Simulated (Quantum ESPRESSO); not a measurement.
# LiH (Fm-3m): potentials for phonons, part 2 of 3

Wanted: the same phonon run on LiH (Fm-3m) at several levels.

Quantum ESPRESSO 7.5; DFT LDA, scalar-relativistic, plane waves, PseudoDojo norm-conserving pseudopotentials.

So far. Step 2 (A probe with smearing): A gap of 2.7 eV opens on this mesh, so the crystal is taken as an insulator; the start stands at -4.1 GPa. Step 4 (Ground state): The cell stands at -0.041 GPa, close enough for phonons.

The database entry behind the starting cell differs from later determinations by our own check (the deuteride, about 0.2 % short), so it need not match the best structure at ambient conditions.

## Step 5: Linear response at Γ

At q = 0 one unit cell holds all displacements; symmetry groups them into irreducible representations that are solved one by one. The response to a field gives ε∞ and the Born charges, which polar modes need.

Contents of ph.in:

```
phonons
&inputph
   prefix = 'x'
   outdir = './tmp'
   fildyn = 'g.dyn'
   tr2_ph = 1.0d-18
   epsil = .true.
/
0.000000000000 0.000000000000 0.000000000000
```

The run is started by

```console
OMP_NUM_THREADS=1 mpirun -n 4 ph.x -nk 4 -in ph.in > ph.out
```

The log of the run:

```text
[banners, grids, parts of the stress and lines that vanish by symmetry left out]
[banner, memory and clock lines left out]
Program PHONON v.7.5

     ./tmp/x.save/

     IMPORTANT: XC functional enforced from input :
     Exchange-correlation= PW
                           (   1   4   0   0   0   0   0)
     Any further DFT definition will be discarded
     Please, verify this is what you really want

     G-vector sticks info

     Reading collected, re-writing distributed wavefunctions in ./tmp/

     Number and degeneracy of irreps per q-point
       N         xq(1)         xq(2)         xq(3)   N irreps
       1   0.000000000   0.000000000   0.000000000       2
        3   3

     Calculation of q =    0.0000000   0.0000000   0.0000000

     phonons

     bravais-lattice index     =            0
     lattice parameter (alat)  =       5.2242  a.u.
     unit-cell volume          =     100.8183 (a.u.)^3
     number of atoms/cell      =            2
     number of atomic types    =            2
     kinetic-energy cut-off    =      74.0000  Ry
     charge density cut-off    =     296.0000  Ry
     convergence threshold     =      1.0E-18
     beta                      =       0.7000
     number of iterations used =            4
     Exchange-correlation= PW
                           (   1   4   0   0   0   0   0)

     celldm(1)=    5.22418  celldm(2)=    0.00000  celldm(3)=    0.00000
     celldm(4)=    0.00000  celldm(5)=    0.00000  celldm(6)=    0.00000

     crystal axes: (cart. coord. in units of alat)
               a(1) = (  0.0000  0.7071  0.7071 )
               a(2) = (  0.7071  0.0000  0.7071 )
               a(3) = (  0.7071  0.7071  0.0000 )

     reciprocal axes: (cart. coord. in units 2 pi/alat)
               b(1) = ( -0.7071  0.7071  0.7071 )
               b(2) = (  0.7071 -0.7071  0.7071 )
               b(3) = (  0.7071  0.7071 -0.7071 )

     Atoms inside the unit cell:

     Cartesian axes

     site n.  atom      mass           positions (alat units)
        1  Li      6.9400   tau(    1) = (    0.00000    0.00000    0.00000  )
        2  H       1.0080   tau(    2) = (    0.70711    0.70711    0.70711  )

     Computing dynamical matrix for
                    q = (   0.0000000   0.0000000   0.0000000 )

     49 Sym.Ops. (with q -> -q+G )

     G cutoff =  204.6295  (   8657 G-vectors)     FFT grid: ( 30, 30, 30)
     number of k points=    29
                       cart. coord. in units 2pi/alat
        k(    1) = (   0.0000000   0.0000000   0.0000000), wk =   0.0039062
        k(    2) = (   0.0883883   0.0883883  -0.0883883), wk =   0.0312500
        k(    3) = (   0.1767767   0.1767767  -0.1767767), wk =   0.0312500
        [... further k-points left out ...]

     PseudoPot. # 1 for Li read from file:
     ./pseudo/Li.upf
     Pseudo is Norm-conserving, Zval =  3.0
     Using radial grid of 1944 points,  4 beta functions with:
                l(1) =   0
                l(2) =   0
                l(3) =   1
                l(4) =   1

     PseudoPot. # 2 for H  read from file:
     ./pseudo/H.upf
     Pseudo is Norm-conserving, Zval =  1.0
     Using radial grid of 1180 points,  3 beta functions with:
                l(1) =   0
                l(2) =   0
                l(3) =   1

     Mode symmetry, O_h (m-3m)  point group:

     Electric field:
     Dielectric constant
     Born effective charges as d Force / d E

     Atomic displacements:
     There are    2 irreducible representations

     Representation     1      3 modes -  To be done

     Representation     2      3 modes -  To be done

     Alpha used in Ewald sum =   2.8000

     Electric Fields Calculation

      iter #   1   av.it.:   4.5
      thresh= 1.000E-02 alpha_mix =  0.700 |ddv_scf|^2 =  2.653E-08

      iter #   2   av.it.:   7.3
      thresh= 1.629E-05 alpha_mix =  0.700 |ddv_scf|^2 =  1.263E-09

      iter #   3   av.it.:   7.4
      thresh= 3.553E-06 alpha_mix =  0.700 |ddv_scf|^2 =  9.357E-12

      iter #   4   av.it.:   7.4
      thresh= 3.059E-07 alpha_mix =  0.700 |ddv_scf|^2 =  1.887E-14

      iter #   5   av.it.:   7.9
      thresh= 1.374E-08 alpha_mix =  0.700 |ddv_scf|^2 =  2.558E-17

      iter #   6   av.it.:   7.8
      thresh= 5.058E-10 alpha_mix =  0.700 |ddv_scf|^2 =  3.871E-19

     End of electric fields calculation

          Dielectric constant in cartesian axis

          (       5.195883144      -0.000000000       0.000000000 )
          (      -0.000000000       5.195883144      -0.000000000 )
          (       0.000000000      -0.000000000       5.195883144 )

          Effective charges (d Force / dE) in cartesian axis without acoustic sum rule applied (asr)

           atom    1  Li    Mean Z*:        1.03568
      Ex  (        1.03568       -0.00000       -0.00000 )
      Ey  (       -0.00000        1.03568       -0.00000 )
      Ez  (       -0.00000       -0.00000        1.03568 )
           atom    2  H     Mean Z*:       -1.04531
      Ex  (       -1.04531        0.00000        0.00000 )
      Ey  (        0.00000       -1.04531        0.00000 )
      Ez  (        0.00000        0.00000       -1.04531 )

          Effective charges Sum: Mean:       -0.00963
             -0.00963        0.00000        0.00000
              0.00000       -0.00963        0.00000
              0.00000        0.00000       -0.00963

          Effective charges (d Force / dE) in cartesian axis with asr applied:
           atom    1  Li    Mean Z*:        1.04050
      E*x (        1.04050       -0.00000       -0.00000 )
      E*y (       -0.00000        1.04050       -0.00000 )
      E*z (       -0.00000       -0.00000        1.04050 )
           atom    2  H     Mean Z*:       -1.04050
      E*x (       -1.04050        0.00000        0.00000 )
      E*y (        0.00000       -1.04050        0.00000 )
      E*z (        0.00000        0.00000       -1.04050 )

     Representation #   1 modes #   1   2   3

     Self-consistent Calculation

      iter #   1   av.it.:   4.0
      thresh= 1.000E-02 alpha_mix =  0.700 |ddv_scf|^2 =  7.720E-09

      iter #   2   av.it.:   7.8
      thresh= 8.786E-06 alpha_mix =  0.700 |ddv_scf|^2 =  3.168E-10

      iter #   3   av.it.:   7.8
      thresh= 1.780E-06 alpha_mix =  0.700 |ddv_scf|^2 =  6.418E-13

      iter #   4   av.it.:   8.0
      thresh= 8.011E-08 alpha_mix =  0.700 |ddv_scf|^2 =  3.374E-15

      iter #   5   av.it.:   7.8
      thresh= 5.809E-09 alpha_mix =  0.700 |ddv_scf|^2 =  2.070E-17

      iter #   6   av.it.:   7.8
      thresh= 4.550E-10 alpha_mix =  0.700 |ddv_scf|^2 =  2.191E-19

     End of self-consistent calculation

     Convergence has been achieved

     Representation #   2 modes #   4   5   6

     Self-consistent Calculation

      iter #   1   av.it.:   5.4
      thresh= 1.000E-02 alpha_mix =  0.700 |ddv_scf|^2 =  3.176E-07

      iter #   2   av.it.:   8.1
      thresh= 5.636E-05 alpha_mix =  0.700 |ddv_scf|^2 =  1.215E-08

      iter #   3   av.it.:   8.3
      thresh= 1.102E-05 alpha_mix =  0.700 |ddv_scf|^2 =  1.707E-11

      iter #   4   av.it.:   7.9
      thresh= 4.132E-07 alpha_mix =  0.700 |ddv_scf|^2 =  8.238E-14

      iter #   5   av.it.:   8.0
      thresh= 2.870E-08 alpha_mix =  0.700 |ddv_scf|^2 =  9.334E-16

      iter #   6   av.it.:   8.1
      thresh= 3.055E-09 alpha_mix =  0.700 |ddv_scf|^2 =  2.404E-18

      iter #   7   av.it.:   7.5
      thresh= 1.551E-10 alpha_mix =  0.700 |ddv_scf|^2 =  3.472E-22

     End of self-consistent calculation

     Convergence has been achieved

     Number of q in the star =    1
     List of q in the star:
          1   0.000000000   0.000000000   0.000000000

          Dielectric constant in cartesian axis

          (       5.195883144      -0.000000000       0.000000000 )
          (      -0.000000000       5.195883144      -0.000000000 )
          (       0.000000000      -0.000000000       5.195883144 )

          Effective charges (d Force / dE) in cartesian axis without acoustic sum rule applied (asr)

           atom    1  Li    Mean Z*:        1.03568
      Ex  (        1.03568       -0.00000       -0.00000 )
      Ey  (       -0.00000        1.03568       -0.00000 )
      Ez  (       -0.00000       -0.00000        1.03568 )
           atom    2  H     Mean Z*:       -1.04531
      Ex  (       -1.04531        0.00000        0.00000 )
      Ey  (        0.00000       -1.04531        0.00000 )
      Ez  (        0.00000        0.00000       -1.04531 )

          Effective charges Sum: Mean:       -0.00963
             -0.00963        0.00000        0.00000
              0.00000       -0.00963        0.00000
              0.00000        0.00000       -0.00963

          Effective charges (d Force / dE) in cartesian axis with asr applied:
           atom    1  Li    Mean Z*:        1.04050
      E*x (        1.04050       -0.00000       -0.00000 )
      E*y (       -0.00000        1.04050       -0.00000 )
      E*z (       -0.00000       -0.00000        1.04050 )
           atom    2  H     Mean Z*:       -1.04050
      E*x (       -1.04050        0.00000        0.00000 )
      E*y (        0.00000       -1.04050        0.00000 )
      E*z (        0.00000        0.00000       -1.04050 )

     Diagonalizing the dynamical matrix

     q = (    0.000000000   0.000000000   0.000000000 )

 **************************************************************************
     freq (    1) =       0.026892 [THz] =       0.897022 [cm-1]
     freq (    2) =       0.026892 [THz] =       0.897022 [cm-1]
     freq (    3) =       0.026892 [THz] =       0.897022 [cm-1]
     freq (    4) =      19.367512 [THz] =     646.030671 [cm-1]
     freq (    5) =      19.367512 [THz] =     646.030671 [cm-1]
     freq (    6) =      19.367512 [THz] =     646.030671 [cm-1]
 **************************************************************************

     Mode symmetry, O_h (m-3m)  point group:

     freq (   1-   3) =          0.9  [cm-1]   --> T_1u G_15  G_4- I
     freq (   4-   6) =        646.0  [cm-1]   --> T_1u G_15  G_4- I
```

The job ended after 6.5 s (4 MPI ranks of Arm Neoverse V1, shared host).

Read from the output:

```
miss of the charge sum rule                                       : 0.009630 e
largest acoustic frequency at the zone centre before the sum rule : 0.9 cm⁻¹
highest optical zone-centre mode (no LO-TO term)                  : 646.0 cm⁻¹
lowest optical zone-centre mode                                   : 646.0 cm⁻¹
mean high-frequency dielectric constant                           : 5.196
largest Born charge in size (third of the trace)                  : 1.045 e
```

Born charge (rows field, columns displacement), before the sum rule (e), principal values of the symmetric part by kind of site:

| atom | atoms with these values | low | middle | high | mean |
| --- | --- | --- | --- | --- | --- |
| Li1 | 1 | 1.04 | 1.04 | 1.04 | 1.04 |
| H2 | 1 | -1.05 | -1.05 | -1.05 | -1.05 |

In full for H2:

```
-1.05  0.00  0.00
 0.00 -1.05  0.00
 0.00  0.00 -1.05
```

High-frequency dielectric tensor:

```
5.20 0.00 0.00
0.00 5.20 0.00
0.00 0.00 5.20
```

The acoustic modes at Γ come out as far as 0.9 cm⁻¹ from zero, where they should vanish, a small numerical error; the Born charges miss their sum rule by 0.0096 e, which is good.

## Step 6: Modes with the sum rule

A rigid shift of the crystal must cost nothing, but grids and finite bases break this; the acoustic sum rule is imposed before the matrix is diagonalised again. With Born charges the intensities follow, and the static dielectric tensor.

Contents of dynmat.in:

```
&input
   fildyn = 'g.dyn'
   asr = 'simple'
   fileig = 'dynmat.eig'
   lperm = .true.
/
```

The run is started by

```console
dynmat.x -in dynmat.in > dynmat.out
```

The log of the run:

```text
[banner, memory and clock lines left out]
Program DYNMAT v.7.5

     Reading Dynamical Matrix from file g.dyn
     ...Force constants read
     ...epsilon and Z* read
     A direction for q was not specified:TO-LO splitting will be absent

     Polarizability (A^3 units)
     multiply by 0.416905 for Clausius-Mossotti correction
         4.988344   -0.000000    0.000000
        -0.000000    4.988344   -0.000000
         0.000000   -0.000000    4.988344

     IR activities are in (D/A)^2/amu units

# mode   [cm-1]    [THz]      IR
    1     -0.00   -0.0000    0.0000
    2     -0.00   -0.0000    0.0000
    3      0.00    0.0000    0.0000
    4    646.04   19.3677   28.3784
    5    646.04   19.3677   28.3784
    6    646.04   19.3677   28.3784

Electronic dielectric permittivity tensor (relative, adimensional)
         5.195883   -0.000000    0.000000
        -0.000000    5.195883   -0.000000
         0.000000   -0.000000    5.195883

 ... with zone-center polar mode contributions
        14.902862    0.000000    0.000000
         0.000000   14.902862    0.000000
         0.000000    0.000000   14.902862
```

The job ended after 0.45 s (1 thread).

This step gave:

```yaml
mean_static_dielectric_constant: 14.90
```

Unit eigenvectors of the mass-weighted matrix after the sum rule; no LO-TO term. Modes at Γ, with each element's share of the kinetic energy:

```
mode  frequency (cm⁻¹)  symmetry  Li %  H %
   1               0.0  acoustic    87   13
   2               0.0  acoustic    87   13
   3               0.0  acoustic    87   13
   4             646.0       T1u    13   87
   5             646.0       T1u    13   87
   6             646.0       T1u    13   87
```

Displacements in mode 6 (646.0 cm⁻¹), the largest set to 1:
```
Li1  0.00  0.00 -0.15
H2   0.00  0.00  1.00
```

Degenerate modes summed, no LO-TO term. Infrared lines, with heights relative to the strongest:

```
position (cm⁻¹)  lines merged  label  IR intensity, relative
            646             3    T1u                     100
```

Static dielectric tensor (ions relaxed, fixed cell):

```
14.90  0.00  0.00
 0.00 14.90  0.00
 0.00  0.00 14.90
```

The rule moves no optical mode by more than 0.1 cm⁻¹.

## Step 7: The LO-TO splitting (1 0 0)

A longitudinal polar mode sets up a macroscopic field that stiffens it; the term hangs on the direction from which q goes to zero.

Contents of dynmat.in:

```
&input
   fildyn = 'g.dyn'
   asr = 'simple'
   fileig = 'dynmat.eig'
   q(1) = 1.0
   q(2) = 0.0
   q(3) = 0.0
/
```

The run is started by

```console
dynmat.x -in dynmat.in > dynmat.out
```

The log of the run:

```text
[banner, memory and clock lines left out]
Program DYNMAT v.7.5

     Reading Dynamical Matrix from file g.dyn
     ...Force constants read
     ...epsilon and Z* read

     Polarizability (A^3 units)
     multiply by 0.416905 for Clausius-Mossotti correction
         4.988344   -0.000000    0.000000
        -0.000000    4.988344   -0.000000
         0.000000   -0.000000    4.988344

     IR activities are in (D/A)^2/amu units

# mode   [cm-1]    [THz]      IR
    1     -0.00   -0.0000    0.0000
    2     -0.00   -0.0000    0.0000
    3      0.00    0.0000    0.0000
    4    646.04   19.3677   28.3784
    5    646.04   19.3677   28.3784
    6   1094.11   32.8007   28.3784
```

Elapsed: 0.45 s, on 1 thread.

Numbers from this step:

```yaml
highest_mode_moved_by_the_lo_to_term: 1094 cm⁻¹
```

Zone-centre frequencies as printed; negative means imaginary. Modes:

```
mode  frequency (cm⁻¹)
   1                 0
   2                 0
   3                 0
   4               646
   5               646
   6              1094
```

The field moves one mode, from 646 to 1094 cm⁻¹; the others stay.

## Step 8: Relaxing the cell and atoms, LDA, GBRV ultrasoft

Each level has its own equilibrium cell, and frequencies belong to that cell.

The potential files change with the level, under the same file names as before.

This step: DFT LDA, scalar-relativistic, plane waves, GBRV ultrasoft pseudopotentials (Quantum ESPRESSO 7.5).

Contents of relax.in:

```
&control
   calculation = 'vc-relax'
   prefix = 'x'
   outdir = './tmp'
   pseudo_dir = './pseudo'
   tprnfor = .true.
   tstress = .true.
   forc_conv_thr = 2.0d-05
   etot_conv_thr = 1.0d-07
   nstep = 40
/
&system
   ibrav = 0
   nat = 2
   ntyp = 2
   ecutwfc = 54
   ecutrho = 324.0
   occupations = 'fixed'
   nbnd = 4
/
&electrons
   conv_thr = 1.0d-11
   mixing_beta = 0.7
   electron_maxstep = 100
/
&ions
/
&cell
   press_conv_thr = 0.2
/
ATOMIC_SPECIES
 Li      6.9400  Li.upf
 H       1.0080  H.upf
CELL_PARAMETERS angstrom
     0.000000000    1.954808807    1.954808807
     1.954808807    0.000000000    1.954808807
     1.954808807    1.954808807    0.000000000
ATOMIC_POSITIONS crystal
 Li     0.000000000   0.000000000   0.000000000
 H      0.500000000   0.500000000   0.500000000
K_POINTS automatic
 8 8 8 0 0 0
```

The run is started by

```console
OMP_NUM_THREADS=1 mpirun -n 4 pw.x -nk 4 -in relax.in > relax.out
```

The log of the run:

```text
[banners, grids, parts of the stress and lines that vanish by symmetry left out]
[banner, memory and clock lines left out]
Program PWSCF v.7.5

[...]
kinetic-energy cutoff     =      54.0000  Ry
     charge density cutoff     =     324.0000  Ry
     scf convergence threshold =      1.0E-11
[...]
energy convergence thresh.=      1.0E-07
     force convergence thresh. =      2.0E-05
     press convergence thresh. =      2.0E-01
     Exchange-correlation=  SLA  PZ   NOGX NOGC
                           (   1   1   0   0   0   0   0)
[...]
48 Sym. Ops., with inversion, found
[...]
number of k points=    29
[...]
End of self-consistent calculation
[...]
highest occupied, lowest unoccupied level (ev):     1.0260    3.5640
!    total energy              =     -15.51354419 Ry
[...]
convergence has been achieved in   8 iterations
[...]
kinetic-energy cutoff     =      54.0000  Ry
     charge density cutoff     =     324.0000  Ry
     scf convergence threshold =      1.0E-13
[...]
press convergence thresh. =      2.0E-01
     Exchange-correlation=  SLA  PZ   NOGX NOGC
                           (   1   1   0   0   0   0   0)
[...]
48 Sym. Ops., with inversion, found
[...]
number of k points=    29
[...]
End of self-consistent calculation
[...]
highest occupied, lowest unoccupied level (ev):     1.0242    3.5625
!    total energy              =     -15.51354428 Ry
[...]
convergence has been achieved in  10 iterations
[...]
atom    1 type  1   force =     0.00000000    0.00000000    0.00000000
     atom    2 type  2   force =     0.00000000   -0.00000000   -0.00000000
     Total force =     0.000000     Total SCF correction =     0.000000
[...]
total   stress  (Ry/bohr**3)                   (kbar)     P=        0.18
[...]
XML data file, charge density, pseudopotentials, collected wavefunctions
```

The job ended after 2.1 s (4 MPI ranks).

Little changed from the start: no atom moved by 0.005 Å and no cell edge by 0.1 %.

This step gave:

```yaml
volume_per_atom: 7.472 Å³
pressure: 0.018 GPa
gap_on_the_k_mesh: 2.538 eV
```

## Step 9: Ground state, LDA, GBRV ultrasoft

Contents of scf.in:

```
&control
   calculation = 'scf'
   prefix = 'x'
   outdir = './tmp'
   pseudo_dir = './pseudo'
   tprnfor = .true.
   tstress = .true.
/
&system
   ibrav = 0
   nat = 2
   ntyp = 2
   ecutwfc = 45.0
   ecutrho = 270.0
   occupations = 'fixed'
   nbnd = 4
/
&electrons
   conv_thr = 1.0d-12
   mixing_beta = 0.7
   electron_maxstep = 100
/
ATOMIC_SPECIES
 Li      6.9400  Li.upf
 H       1.0080  H.upf
CELL_PARAMETERS angstrom
     0.000000000    1.955020112    1.955020112
     1.955020112    0.000000000    1.955020112
     1.955020112    1.955020112    0.000000000
ATOMIC_POSITIONS crystal
 Li     0.000000000   0.000000000   0.000000000
 H      0.500000000   0.500000000   0.500000000
K_POINTS automatic
 8 8 8 0 0 0
```

The run is started by

```console
OMP_NUM_THREADS=1 mpirun -n 4 pw.x -nk 4 -in scf.in > scf.out
```

The log of the run:

```text
[banners, grids, parts of the stress and lines that vanish by symmetry left out]
[banner, memory and clock lines left out]
Program PWSCF v.7.5

[...]
kinetic-energy cutoff     =      45.0000  Ry
     charge density cutoff     =     270.0000  Ry
     scf convergence threshold =      1.0E-12
[...]
Exchange-correlation=  SLA  PZ   NOGX NOGC
                           (   1   1   0   0   0   0   0)
[...]
48 Sym. Ops., with inversion, found
[...]
number of k points=    29
[...]
End of self-consistent calculation
[...]
highest occupied, lowest unoccupied level (ev):     1.0242    3.5625
!    total energy              =     -15.51353290 Ry
[...]
convergence has been achieved in  10 iterations
[...]
atom    1 type  1   force =    -0.00000000   -0.00000000    0.00000000
     atom    2 type  2   force =    -0.00000000    0.00000000    0.00000000
     Total force =     0.000000     Total SCF correction =     0.000000
[...]
total   stress  (Ry/bohr**3)                   (kbar)     P=        0.11
[...]
XML data file, charge density, pseudopotentials, collected wavefunctions
```

Run time: 1.1 s. Hardware: 4 MPI ranks; 4.2 s of CPU time.

This step gave:

* pressure: 0.01100 GPa

[end of part 2 of 3]

[Host names and launcher messages were left out of these logs when they were recorded.]

[Logs are printed without paths, hosts, clocks, repeated set-up lines and the standing remarks that a program may print on its own settings, such as how far it seeks lower states.]

[Hosts, paths, dates, database ids (printed as entryN), source tags and the programs' standing remarks are cut or masked in the printed files.]
